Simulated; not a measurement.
# Rb2PtF6 (P-3m1): the host for defect calculations, part 3 of 3

Before any defect goes in: Rb2PtF6 (P-3m1) at rest, and how it screens a charge.

Plane-wave PAW DFPT, PBEsol; dielectric tensors, Born charges and zone-centre modes of the host; PAW set soft_1 (the session's first sound run).

So far. Step 2 (Dielectric tensors of the host): The principal values of the electronic dielectric tensor are 2.36, 2.49 and 2.49. The principal values of the static dielectric tensor are 6.36, 6.36 and 7.28.

### 5. Host on a dense mesh

This step: plane-wave PAW DFT, PBEsol; single point of the defect-free host, a test of the k-point sampling; PAW set soft_1.

System of this step: Rb2PtF6 (P-3m1). It takes space group P-3m1 (No. 164, trigonal). Conventional cell: a = 5.948 Å, b = 5.948 Å, c = 4.812 Å, α = 90.00°, β = 90.00°, γ = 120.00°. Nearest to Rb lie 12 F at 2.99 to 3.02 Å. Pt has 6 F at 1.95 Å nearest. Nearest to F lie 1 Pt at 1.95 Å and 4 Rb at 2.99 to 3.02 Å. Farther neighbours and most contacts between anions are not listed.

dense/input.yaml reads:

```yaml
crystal:
  lattice:
    - [5.9478023096, -2.9e-08, 0.0]
    - [-2.9739011297, 5.1509479113, 0.0]
    - [0.0, 0.0, 4.81179522]
  atoms:
    - { symbol: Rb, position: [0.3333333333, 0.6666666667, 0.715129155] }
    - { symbol: Rb, position: [0.6666666667, 0.3333333333, 0.284870845] }
    - { symbol: Pt, position: [0.0, 0.0, 0.0] }
    - { symbol: F, position: [0.8410531738, 0.1589468262, 0.7808825964] }
    - { symbol: F, position: [0.8410531738, 0.6821063476, 0.7808825964] }
    - { symbol: F, position: [0.3178936524, 0.1589468262, 0.7808825964] }
    - { symbol: F, position: [0.1589468262, 0.8410531738, 0.2191174036] }
    - { symbol: F, position: [0.1589468262, 0.3178936524, 0.2191174036] }
    - { symbol: F, position: [0.6821063476, 0.8410531738, 0.2191174036] }
basis:
  ecutwfc: 420
  xc_grid: 2
hamiltonian:
  xc: pbesol
  pseudopotentials: { kind: paw, paw: { folder: soft_1 }, xc_functional: pbe }
kpoints:
  mp_grid: { grid: [6, 6, 6] }
scf:
  occupations: { method: fermi_dirac, width: 0.01 }
  max_iter: 100
  lower_state_search: "off"
checkpoint:
  write: "../dense.run"
  compress: false
  write_wavefunctions: false
  write_every: 100000
```

The run is started by

```sh
$ dft run input.yaml --threads 8 --pin off --max-ram 17899MiB --backend cpu --events-out ev --progress --plain --runs-dir out
```

Numbers of over 12 decimals in the logs are rounded to 6 here.

What it wrote:

```text
[...]
Crystal: 9 atoms, lattice volume = 147.418 Å³
Basis set: ecut = 420 eV, 2837 PW (Γ), exchange–correlation on 80×80×72 points (8 copies of the dense FFT grid, shifted against one another)
Bands: 48, of which v1, the nominal top of the filled ones, is band 39 counted from 1 (38 counted from 0)
Symmetry: 12 space group operations
[...]
k-points: 34 of 216
[...]
SCF iter   1: F=—  HF=-23632.287084 eV  |F-HF|=—  |Δ(HF+E_count)|=         —  Δρ=1.38e-1  dr2=2.18e1  ethr=3.10e-3  ⟨swp⟩=7.1  Hψ=6547  notcnv=0
[...]
SCF iter   3: F=—  HF=-23625.351921 eV  |F-HF|=—  |Δ(HF+E_count)|=    1.05e0  Δρ=2.51e-2  dr2=1.22e0  ethr=3.10e-3  ⟨swp⟩=3.0  Hψ=2784  notcnv=0  defer=93
automatic band count: iteration 3 solves 47 bands in place of 48: the levels show a gap, and the empty bands left out lie too high to hold charge; the band table lists the bands solved (type scf.n_extra_bands for more)
SCF iter   4: F=—  HF=-23624.948574 eV  |F-HF|=—  |Δ(HF+E_count)|=   4.03e-1  Δρ=1.11e-2  dr2=3.53e-1  ethr=1.57e-3  ⟨swp⟩=3.1  Hψ=3083  notcnv=0  defer=73
[...]
SCF iter   9: F=-23624.808392 eV  HF=-23624.808392 eV  |F-HF|=1.28e-7  |Δ(HF+E_count)|=   6.12e-6  Δρ=7.68e-6  dr2=9.28e-8  ethr=1.28e-10  ⟨swp⟩=2.0  Hψ=4633  notcnv=0
SCF 1 converged in 9 iterations: F = -23624.808392 eV  dr2 = 9.28e-8
[...]
SCF converged after 9 iterations
Free energy (F): -23624.808392 eV
[...]
Internal energy: -23624.808392 eV  (E = F + TS)
E sigma→0 (E₀):  -23624.808392 eV
Fermi energy:    5.594073 eV
[...]
```

It took 3.4 s on 8 threads of Arm Neoverse N1, shared host; peak memory 0.69 GiB.

### 6. Defect free supercell at the zone centre

The supercell is run at the zone centre, to see how far that sampling misses the dense mesh.

System of this step: Rb2PtF6 (P-3m1). The structure is trigonal, space group P-3m1 (No. 164). Conventional cell: a = 5.948 Å, b = 5.948 Å, c = 4.812 Å, α = 90.00°, β = 90.00°, γ = 120.00°. Rb has 12 F at 2.99 to 3.02 Å nearest. Pt has 6 F at 1.95 Å nearest. Nearest to F lie 1 Pt at 1.95 Å and 4 Rb at 2.99 to 3.02 Å. Nearest to F lie 1 Pt at 1.95 Å and 4 Rb at 2.99 to 3.02 Å. Farther neighbours and most contacts between anions are not listed.

pristine.sampling_gamma/input.yaml reads:

```yaml
crystal:
  lattice:
    - [-8.9217034394, 5.1509479403, 4.81179522]
    - [8.9217034394, -5.1509479403, 4.81179522]
    - [2.9739011799, 5.1509478824, -4.81179522]
  atoms:
    - { symbol: Rb, position: [0.1908979108, 0.0242312441, 0.5] }
    - { symbol: Rb, position: [0.1908979108, 0.5242312441, 0.0] }
    - { symbol: Rb, position: [0.6908979108, 0.0242312441, 0.0] }
    - { symbol: Rb, position: [0.6908979108, 0.5242312441, 0.5] }
    - { symbol: Rb, position: [0.3091020892, 0.4757687559, 0.5] }
    - { symbol: Rb, position: [0.3091020892, 0.9757687559, 0.0] }
    - { symbol: Rb, position: [0.8091020892, 0.4757687559, 0.0] }
    - { symbol: Rb, position: [0.8091020892, 0.9757687559, 0.5] }
    - { symbol: Pt, position: [0.0, 0.0, 0.0] }
    - { symbol: Pt, position: [0.0, 0.5, 0.5] }
    - { symbol: Pt, position: [0.5, 0.0, 0.5] }
    - { symbol: Pt, position: [0.5, 0.5, 0.0] }
    - { symbol: F, position: [0.4699147113, 0.3109678851, 0.0] }
    - { symbol: F, position: [0.4699147113, 0.8109678851, 0.5] }
    - { symbol: F, position: [0.9699147113, 0.3109678851, 0.5] }
    - { symbol: F, position: [0.9699147113, 0.8109678851, 0.0] }
    - { symbol: F, position: [0.231494472, 0.3109678851, 0.7615797607] }
    - { symbol: F, position: [0.231494472, 0.8109678851, 0.2615797607] }
    - { symbol: F, position: [0.731494472, 0.3109678851, 0.2615797607] }
    - { symbol: F, position: [0.731494472, 0.8109678851, 0.7615797607] }
    - { symbol: F, position: [0.4699147113, 0.0493881244, 0.7384202393] }
    - { symbol: F, position: [0.4699147113, 0.5493881244, 0.2384202393] }
    - { symbol: F, position: [0.9699147113, 0.0493881244, 0.2384202393] }
    - { symbol: F, position: [0.9699147113, 0.5493881244, 0.7384202393] }
    - { symbol: F, position: [0.0300852887, 0.1890321149, 0.0] }
    - { symbol: F, position: [0.0300852887, 0.6890321149, 0.5] }
    - { symbol: F, position: [0.5300852887, 0.1890321149, 0.5] }
    - { symbol: F, position: [0.5300852887, 0.6890321149, 0.0] }
    - { symbol: F, position: [0.268505528, 0.1890321149, 0.2384202393] }
    - { symbol: F, position: [0.268505528, 0.6890321149, 0.7384202393] }
    - { symbol: F, position: [0.768505528, 0.1890321149, 0.7384202393] }
    - { symbol: F, position: [0.768505528, 0.6890321149, 0.2384202393] }
    - { symbol: F, position: [0.0300852887, 0.4506118756, 0.2615797607] }
    - { symbol: F, position: [0.0300852887, 0.9506118756, 0.7615797607] }
    - { symbol: F, position: [0.5300852887, 0.4506118756, 0.7615797607] }
    - { symbol: F, position: [0.5300852887, 0.9506118756, 0.2615797607] }
basis:
  ecutwfc: 420
  xc_grid: 2
hamiltonian:
  xc: pbesol
  pseudopotentials: { kind: paw, paw: { folder: soft_1 }, xc_functional: pbe }
kpoints:
  mp_grid: { grid: [1, 1, 1] }
scf:
  occupations: { method: fermi_dirac, width: 0.01 }
  max_iter: 100
  lower_state_search: "off"
checkpoint:
  write: "../pristine.sampling_gamma.run"
  compress: false
  write_wavefunctions: false
  write_every: 100000
```

What it wrote:

```text
[...]
Crystal: 36 atoms, lattice volume = 589.672 Å³
Basis set: ecut = 420 eV, 11481 PW (Γ), exchange–correlation on 160×160×108 points (8 copies of the dense FFT grid, shifted against one another)
Bands: 192, of which v1, the nominal top of the filled ones, is band 156 counted from 1 (155 counted from 0)
Symmetry: 16 space group operations
[...]
k-points: 1
[...]
SCF iter   1: F=—  HF=-94528.958267 eV  |F-HF|=—  |Δ(HF+E_count)|=         —  Δρ=1.38e-1  dr2=8.70e1  ethr=3.10e-3  ⟨swp⟩=6.0  Hψ=738  notcnv=0  defer=8
[...]
SCF iter  11: F=-94499.173894 eV  HF=-94499.173894 eV  |F-HF|=1.47e-8  |Δ(HF+E_count)|=   7.52e-7  Δρ=3.45e-6  dr2=5.96e-8  ethr=3.21e-11  ⟨swp⟩=1.0  Hψ=456  notcnv=0
SCF 1 converged in 11 iterations: F = -94499.173894 eV  dr2 = 5.96e-8
[...]
SCF converged after 11 iterations
Free energy (F): -94499.173894 eV
[...]
Internal energy: -94499.173894 eV  (E = F + TS)
E sigma→0 (E₀):  -94499.173894 eV
Fermi energy:    5.597801 eV
[...]
```

Elapsed: 3 s, on 8 threads; peak memory 0.77 GiB; 20 s of CPU time.

### 7. What came out

```
electronic dielectric constant                                       : principal values (2.36, 2.49, 2.49)
static dielectric constant                                           : principal values (6.36, 6.36, 7.28)
gap on the k-mesh of the response run (PBEsol)                       : 2.71 eV
supercell relaxed in its symmetry less the displaced and relaxed one : 0.000 eV
energy an atom at the zone centre alone less that on the dense mesh  : 0.002 eV
```

In words: Step 4: The energy fell by 0.662 eV from the randomly displaced start; against the sites as typed, F26 ends farthest off, by 0.01 Å, once the mean shift is taken out. The displaced cell ends within 0.01 eV of the symmetric one relaxed in its symmetry, so no lower structure shows in this supercell. The k-mesh can miss the band edges, so this gap is an upper bound at this level. All at zero temperature.

[Logs are printed without paths, hosts, clocks, repeated set-up lines and the standing remarks that a program may print on its own settings, such as how far it seeks lower states.]

[Hosts, paths, dates, database ids (printed as entryN), source tags and the programs' standing remarks are cut or masked in the printed files.]

[Runs of the host that timed out are not shown.]

[For some hosts the program warned that the k-mesh of the response run may be too coarse for force constants and the static dielectric constant; such warnings are not always shown.]
